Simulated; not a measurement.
## Quasiparticle gap of SiO2 (P2_1)

Aim: the quasiparticle gap of SiO2 (P2_1), starting from LDA.

Program: an electronic-structure code. Level of theory: LDA, then G0W0 on it, plane waves, PAW. Results are calculated unless marked as measured.

## 1. Set-up

The structure is monoclinic, space group P2_1 (No. 4). The conventional cell has a = 4.931 Å, b = 8.180 Å, c = 5.005 Å, α = 90.00°, β = 118.37°, γ = 90.00°. Nearest to Si lie 4 O at 1.60 to 1.61 Å. Nearest to Si lie 4 O at 1.60 to 1.62 Å. Nearest to O lie 2 Si at 1.61 to 1.62 Å. O has 2 Si at 1.60 Å nearest. O has 2 Si at 1.61 Å nearest. Nearest to O lie 2 Si at 1.61 Å. Farther neighbours and most contacts between anions are not listed.

The cell and positions are those that the Materials Project relaxed with its own functionals (PBE, PBE+U or r2SCAN), kept fixed. At the settings of the band run the largest force is still 0.10 eV/Å.

The logs state that the PAW files were generated under PBE.

## 2. Bands along the symmetry lines

Levels along a band path and on the mesh show where this functional puts the band edges.

This step: DFT, LDA, plane waves, PAW; PAW set soft_1.

Input file input.yaml:

```yaml
crystal:
  lattice:
    - [4.9307837218, 0.0, 0.0]
    - [0.0, 8.17971366, 0.0]
    - [-2.3780493166, 0.0, 4.4040313598]
  atoms:
    - { symbol: Si, position: [0.58146214, 0.9377826, 0.34949101] }
    - { symbol: Si, position: [0.74575334, 0.56365971, 0.3062191] }
    - { symbol: Si, position: [0.41853786, 0.4377826, 0.65050899] }
    - { symbol: Si, position: [0.25424666, 0.06365971, 0.6937809] }
    - { symbol: O, position: [0.45117988, 0.94626616, 0.59021594] }
    - { symbol: O, position: [0.65077594, 0.75068899, 0.3094447] }
    - { symbol: O, position: [0.10910545, 0.54541515, 0.53409971] }
    - { symbol: O, position: [0.67750332, 0.51128639, 0.96943849] }
    - { symbol: O, position: [0.54882012, 0.44626616, 0.40978406] }
    - { symbol: O, position: [0.34922406, 0.25068899, 0.6905553] }
    - { symbol: O, position: [0.89089455, 0.04541515, 0.46590029] }
    - { symbol: O, position: [0.32249668, 0.01128639, 0.03056151] }
kpoints:
  mp_grid: { grid: [6, 4, 6] }
  band_path:
    path:
      - [0.0, 0.0, 0.0]
      - [0.0, 0.5, 0.0]
      - [0.0, 0.5, 0.5]
      - [0.0, 0.0, 0.5]
      - [0.0, 0.0, 0.0]
      - [-0.5, 0.0, 0.5]
      - [-0.5, 0.5, 0.5]
      - [0.0, 0.5, 0.0]
      - [-0.5, 0.5, 0.0]
      - [-0.5, 0.0, 0.0]
      - [0.0, 0.0, 0.0]
    npoints: 10
hamiltonian:
  xc: lda
  pseudopotentials: { kind: paw, paw: { folder: soft_1 }, xc_functional: pbe }
scf:
  occupations: { method: fermi_dirac, width: 0.02 }
  n_extra_bands: 8
output:
  eigenvalues: true
  forces: true
  stress: true
  write_density: true
  write_potential: true
  elf: true
  volumetric_format: npy
```

Launch:

```console
dft run input.yaml --threads 3 --pin off --max-ram 92160MiB --backend cuda --events-out ev --progress --plain --runs-dir out --devices 1 --max-vram 13GiB
```

Numbers of over 12 decimals in the logs are rounded to 6 here.

Output:

```text
scf.n_extra_bands = 8 over 32 filled bands (N_el = 64.0): the run solves 40 bands
GPUs: using 1 of 1 available (devices: 1).
Engine: dft, x86_64-unknown-linux-gnu
Pseudopotentials: kind: paw
Pseudopotential: Si, paw, valence charge 4, recommended cutoff 420 eV (normal), soft_1/Si.paw
Pseudopotential: O, paw, valence charge 6, recommended cutoff 420 eV (normal), soft_1/O.paw
Functional definition: SPW92
  exchange = slater_x
  correlation = pw_c
device memory: the entry about to start is reckoned to put 3.8 GiB on a device that reports 56.0 GiB free (of which the cap on the GPU budget leaves the run 13.0 GiB)
GPU FFT provider: cuFFT
GPU libraries: cuBLAS 13.8.2, cuFFT 12.4.0, cuSOLVER 12.3.4
Crystal: 12 atoms, lattice volume = 177.625 Å³
Basis set: ecut = 420 eV, 3479 PW (Γ)
Bands: 40, of which v1, the nominal top of the filled ones, is band 32 counted from 1 (31 counted from 0)
Symmetry: 2 space group operations
Space group: P21 (ITA 4), of the structure as read, at distance tolerance 5.6e-5 Å
k-points: 60 of 144 (time reversal used)
Non-local potential: Si, projectors of the file, l = 0: 2, l = 1: 2, l = 2: 1
Non-local potential: O, projectors of the file, l = 0: 2, l = 1: 2, l = 2: 1
PAW form: soft (Blöchl's): semilocal exchange-correlation on the pseudo side does not see the compensation charge
PAW frozen core: Si, regenerated for the run's functional, and the local potential with it (the file was generated under x = pbe(κ = 0.804, μ = 0.219515), c = pbe(β = 0.066725))
PAW frozen core: O, regenerated for the run's functional, and the local potential with it (the file was generated under x = pbe(κ = 0.804, μ = 0.219515), c = pbe(β = 0.066725))
PAW one-centre angular grid: Si, 110 points (default); XC on 64 Gauss nodes
PAW one-centre angular grid: O, 110 points (default); XC on 64 Gauss nodes
Initial density: superposition of atomic densities (chi_scale 0.1, normalization cell, long waves kept (reshape's long-wave potential 0.01 eV rms))
Initial wavefunctions: pseudopotential atomic-orbital guess
GPU buffer pool allocated for 77760 grid points (all kernels)
GPU transforms: local potential and band sums: pruned to the plane-wave sphere, on 36×60×36
Functional: x = slater, c = lda
SCF iter   1: F=—  HF=-6897.404847 eV  |F-HF|=—  |Δ(HF+E_count)|=         —  Δρ=1.18e-1  dr2=2.22e1  ethr=3.10e-3  ⟨swp⟩=8.3  Hψ=12165  notcnv=0
preconditioner: auto → Resta (q_TF=auto, 2.301 Å⁻¹)  ε∞=2.7  [insulator: Δε(μ)=7.239 eV  Ē_g=17.250 eV  σ=0.020 eV  W_gap=1.00  n_scr=34 (ndim 8)  ℏωp=22.3 eV  f_vac=0.128  D(μ)=0.00/eV (n_scr^D=0)  ε∞_Penn≈2.7]
SCF iter   2: F=—  HF=-6891.109930 eV  |F-HF|=—  |Δ(HF+E_count)|=    6.29e0  Δρ=4.06e-2  dr2=1.21e0  ethr=3.10e-3  ⟨swp⟩=4.0  Hψ=7145  notcnv=0  defer=164
SCF iter   3: F=—  HF=-6890.843841 eV  |F-HF|=—  |Δ(HF+E_count)|=   2.66e-1  Δρ=1.88e-2  dr2=3.77e-1  ethr=1.89e-3  ⟨swp⟩=2.0  Hψ=2552  notcnv=0  defer=164
SCF iter   4: F=—  HF=-6890.755765 eV  |F-HF|=—  |Δ(HF+E_count)|=   8.81e-2  Δρ=1.59e-3  dr2=4.83e-3  ethr=5.88e-4  ⟨swp⟩=3.8  Hψ=4612  notcnv=0  defer=164
SCF iter   5: F=—  HF=-6890.758844 eV  |F-HF|=—  |Δ(HF+E_count)|=   3.08e-3  Δρ=1.32e-3  dr2=2.22e-3  ethr=7.54e-6  ⟨swp⟩=3.1  Hψ=4754  notcnv=0  defer=164
SCF iter   6: F=—  HF=-6890.758522 eV  |F-HF|=—  |Δ(HF+E_count)|=   3.23e-4  Δρ=2.90e-4  dr2=1.19e-4  ethr=3.47e-6  ⟨swp⟩=2.1  Hψ=4109  notcnv=0  defer=162
SCF iter   7: F=—  HF=-6890.758552 eV  |F-HF|=—  |Δ(HF+E_count)|=   3.07e-5  Δρ=7.53e-5  dr2=1.11e-5  ethr=1.85e-7  ⟨swp⟩=2.0  Hψ=3588  notcnv=0  defer=162
SCF iter   8: F=—  HF=-6890.758747 eV  |F-HF|=—  |Δ(HF+E_count)|=   1.95e-4  Δρ=1.16e-5  dr2=3.25e-7  ethr=1.74e-8  ⟨swp⟩=2.3  Hψ=3594  notcnv=0  defer=162
SCF iter   9: F=-6890.758748 eV  HF=-6890.758748 eV  |F-HF|=2.37e-8  |Δ(HF+E_count)|=   6.86e-7  Δρ=6.23e-6  dr2=5.17e-8  ethr=1.56e-10  ⟨swp⟩=20.8  Hψ=24045  notcnv=0
SCF 1 converged in 9 iterations: F = -6890.758748 eV  dr2 = 5.17e-8
  greatest PAW one-centre occupation: 0.855 electrons in one spin orbital (limit 2), on the O atom at site 8 (counted from 0), in its partial waves of l = 0
device memory: the entry about to start is reckoned to put 3.0 GiB on a device that reports 55.7 GiB free (of which the cap on the GPU budget leaves the run 13.0 GiB)
NSCF: frozen V_eff on 101 k-points
SCF converged after 9 iterations
Free energy (F): -6890.758748 eV
Harris-Foulkes:  -6890.758748 eV  (|F-HF|=2.37e-8)
Internal energy: -6890.758748 eV  (E = F + TS)
E sigma→0 (E₀):  -6890.758748 eV
Fermi energy:    3.497192 eV
--- Per-component energies (eV) ---
  E_band       = -390.819050
  E_kinetic    = 1546.530290
  E_local      = -4634.184552  (includes V_loc(G=0)·N_el)
  E_nonlocal   = 528.969262
  E_hartree    = 1732.534651
  E_xc         = -789.547249
  E_vxc        = -919.774581  (∫ρ·V_xc dr)
  E_paw        = -3165.171227  (= ΣΔE_a)
  E_vpaw       = -377.435444  (= ΣTr[D̂ρ^β])
  E_aug_tail   = 0.006864  (compensation charges beyond the density's cutoff)
  E_ewald      = -2111.009480
  E_core_change = 1.112695  (= ΣΔE_core)
  E_smearing   = -0.000000  (= −TS)
  E_closure    = 0.000000  (closes the sum)
  Σ components = -6890.758748   (vs F -6890.758748, Δ=0.00e0)
--- Forces (eV/Å), atoms counted from 1 ---
  atom   1  Si    -0.00700753     0.02827242     0.00350802
  atom   2  Si    -0.01418815    -0.02983552     0.01258662
  atom   3  Si     0.00700753     0.02827242    -0.00350802
  atom   4  Si     0.01418815    -0.02983552    -0.01258662
  atom   5  O      0.00575839     0.07205886    -0.06271719
  atom   6  O     -0.00345302    -0.00510490     0.00358696
  atom   7  O      0.00321026    -0.04748220    -0.04136480
  atom   8  O     -0.09992151    -0.01794910     0.01038368
  atom   9  O     -0.00575839     0.07205886     0.06271719
  atom  10  O      0.00345302    -0.00510490    -0.00358696
  atom  11  O     -0.00321026    -0.04748220     0.04136480
  atom  12  O      0.09992151    -0.01794910    -0.01038368
  max |Σ_I F_I| component: 8.09e-5 eV/Å
--- Stress (GPa, compression-positive) ---
       -1.413678       0.000000      -0.008063
        0.000000      -1.352084       0.000000
       -0.008062       0.000000      -1.394043
  P = ⅓ Tr σ = -1.3866 GPa (-13.866 kbar)
--- Band table (eV; the first three rows and the last of 60) ---
  k-point 0: bands = [... 28 lower, 0.1400, 0.3668, 0.5836, 0.7231, 6.2336, 8.5970, 9.1436, 9.5894, ... 4 higher]
  k-point 1: bands = [... 28 lower, 0.0781, 0.3113, 0.4930, 0.7230, 6.6026, 8.8502, 9.2106, 9.6511, ... 4 higher]
  k-point 2: bands = [... 28 lower, -0.1144, 0.1881, 0.2827, 0.7212, 7.5174, 9.3470, 9.4270, 9.6618, ... 4 higher]
  k-point 59: bands = [... 28 lower, 0.0847, 0.0847, 0.3837, 0.3837, 8.9359, 8.9359, 9.4016, 9.4016, ... 4 higher]
```

It took 17 s on 1 × NVIDIA H100 80GB HBM3 (shared by 6 runs) with 3 threads of AMD EPYC 7R13 (Zen 3), shared host; peak memory 1.1 GiB; 32 s of CPU time.

Reading the cycles: dr2 is the Hartree energy of the density residual (eV), the measure of convergence; HF is the Harris–Foulkes estimate of the energy, which meets the free energy F at convergence.

Numbers from this step:

```
pressure             : -1.387 GPa
filled bands         : 32
gap                  : 5.510 eV
valence top at       : k = (0.000, 0.000, 0.100)
conduction bottom at : Γ
least direct gap     : 5.511 eV
```

Over mesh and path the gap is 5.510 eV, from k = (0.000, 0.000, 0.100) to k = Γ, and equal within 1 meV to the least direct gap at k = Γ.

The electronic bands at the labelled points (eV, zero at the top of the highest nominally filled band):

| point | band 29 | band 30 | band 31 | band 32 | band 33 | band 34 | band 35 | band 36 |
| --- | --- | --- | --- | --- | --- | --- | --- | --- |
| Γ | -0.58 | -0.36 | -0.14 | 0.00 | 5.51 | 7.87 | 8.42 | 8.87 |
| halfway | -0.62 | -0.33 | -0.20 | -0.10 | 5.75 | 7.21 | 8.69 | 8.88 |
| Z | -0.37 | -0.37 | -0.27 | -0.27 | 6.38 | 6.38 | 8.80 | 8.80 |
| halfway | -0.55 | -0.55 | -0.31 | -0.31 | 7.03 | 7.03 | 8.92 | 8.92 |
| D | -0.66 | -0.66 | -0.35 | -0.35 | 8.18 | 8.18 | 8.48 | 8.48 |
| halfway | -0.75 | -0.69 | -0.51 | -0.11 | 7.93 | 8.16 | 8.67 | 8.72 |
| B | -0.84 | -0.74 | -0.55 | 0.00 | 7.82 | 8.11 | 8.85 | 9.00 |
| halfway | -0.73 | -0.47 | -0.33 | 0.00 | 6.29 | 8.38 | 8.57 | 8.96 |
| Γ | -0.58 | -0.36 | -0.14 | 0.00 | 5.51 | 7.87 | 8.42 | 8.87 |
| halfway | -0.56 | -0.52 | -0.22 | -0.08 | 6.34 | 8.34 | 8.62 | 9.08 |
| A | -0.77 | -0.61 | -0.50 | -0.05 | 7.96 | 8.05 | 8.84 | 9.24 |
| halfway | -0.74 | -0.60 | -0.47 | -0.14 | 8.05 | 8.12 | 8.76 | 8.99 |
| E | -0.64 | -0.64 | -0.34 | -0.34 | 8.21 | 8.21 | 8.68 | 8.68 |
| halfway | -0.52 | -0.52 | -0.29 | -0.29 | 7.06 | 7.06 | 9.02 | 9.02 |
| Z | -0.37 | -0.37 | -0.27 | -0.27 | 6.38 | 6.38 | 8.80 | 8.80 |
| halfway | -0.55 | -0.55 | -0.31 | -0.31 | 7.05 | 7.05 | 9.09 | 9.09 |
| C2 | -0.60 | -0.60 | -0.48 | -0.48 | 8.21 | 8.21 | 8.60 | 8.60 |
| halfway | -0.66 | -0.65 | -0.49 | -0.32 | 8.02 | 8.10 | 8.77 | 8.98 |
| Y2 | -0.69 | -0.67 | -0.49 | -0.23 | 7.92 | 8.02 | 8.97 | 9.41 |
| halfway | -0.59 | -0.46 | -0.23 | -0.16 | 6.31 | 8.43 | 8.68 | 9.04 |
| Γ | -0.58 | -0.36 | -0.14 | 0.00 | 5.51 | 7.87 | 8.42 | 8.87 |

Electrostatic potential energy in the ab plane at fractional z = 0.306, with atoms of Si and O within 0.2 Å of it. With pseudopotentials it is smooth inside the atoms' cores, unlike the true potential.

Ten even steps from '0' (-35 eV) to '9' (9 eV), each cell a mean:
```
99998611205899
99998612305899
99999730026899
99999875337999
99999986002899
99999995000699
99999997102789
99999998633468
99999998510037
89999997316316
89999987403117
99999842431158
99999721376678
99999853688899
99999999999999
99999999999999
99999999999999
99999999999999
99999999999999
99999999999999
99999998899899
99999876678789
99999741137789
```
Columns run along a (4.9 Å; values clipped at the 3rd and 97th percentile), rows up along b (8.2 Å). Atoms in or near the plane, at fractional coordinates: Si at (0.58, 0.94), Si at (0.75, 0.56), O at (0.65, 0.75).

Valence density in the ab plane at fractional z = 0.306, with atoms of Si and O within 0.2 Å of it. It is the smooth field of the valence electrons, not physical close to the nuclei.

Ten steps, logarithmic in the rise over the least value, from '_' (0.0 e/Å³) to '@' (7.9 e/Å³), each cell a mean:
```
..____..::----::::--====--::
______..::--::::::----::::..
______....::::--====--::..__
________....--==****++--..__
__________..--**%%@@##++::__
__________..--**@@@@%%++::__
__________..::++%%%%##++::..
..__________::--++**++==::..
::..________..::--==------::
--::..____..::----::::::----
--::......--==++++--::::----
::::....::==**##**==--::----
........::++####**==--::::::
______..::==****++--::....__
________..::--==--::..______
__________........__________
____________________________
____________________________
______________________....__
__________________..::::::..
..________........::======::
..______..::::::::--++++++--
..____..::::------==++++==--
```
Columns run along a (4.9 Å), rows up along b (8.2 Å). Atoms in or near the plane, at fractional coordinates: Si at (0.58, 0.94), Si at (0.75, 0.56), O at (0.65, 0.75).

(Continued in part 2 of 2.)

[Paths, hosts, dates, memory and timing lines, banners, echoed tables and standing remarks are left out of the program output.]

[Logs are printed without paths, hosts, clocks, repeated set-up lines and the standing remarks that a program may print on its own settings, such as how far it seeks lower states.]

[Runs of the session that timed out or met a known fault of the program may be left out.]

[Cells called generated may have been cut or substituted from an entry of the Crystallography Open Database or the Materials Project.]

[Hosts, paths, dates, database ids (printed as entryN), source tags and the programs' standing remarks are cut or masked in the printed files.]

[Where an RPA ε∞ is given, it is that of the G0W0 mesh and is not shown converged in it. Names of k-points follow the symmetry that the program found, which can be lower than the space group named. Band edges on a path are those of the sampled points; other points can move an edge, and change direct to indirect where valleys lie close.]

[Hybrid gaps are those of their k-mesh and are not shown converged in it.]
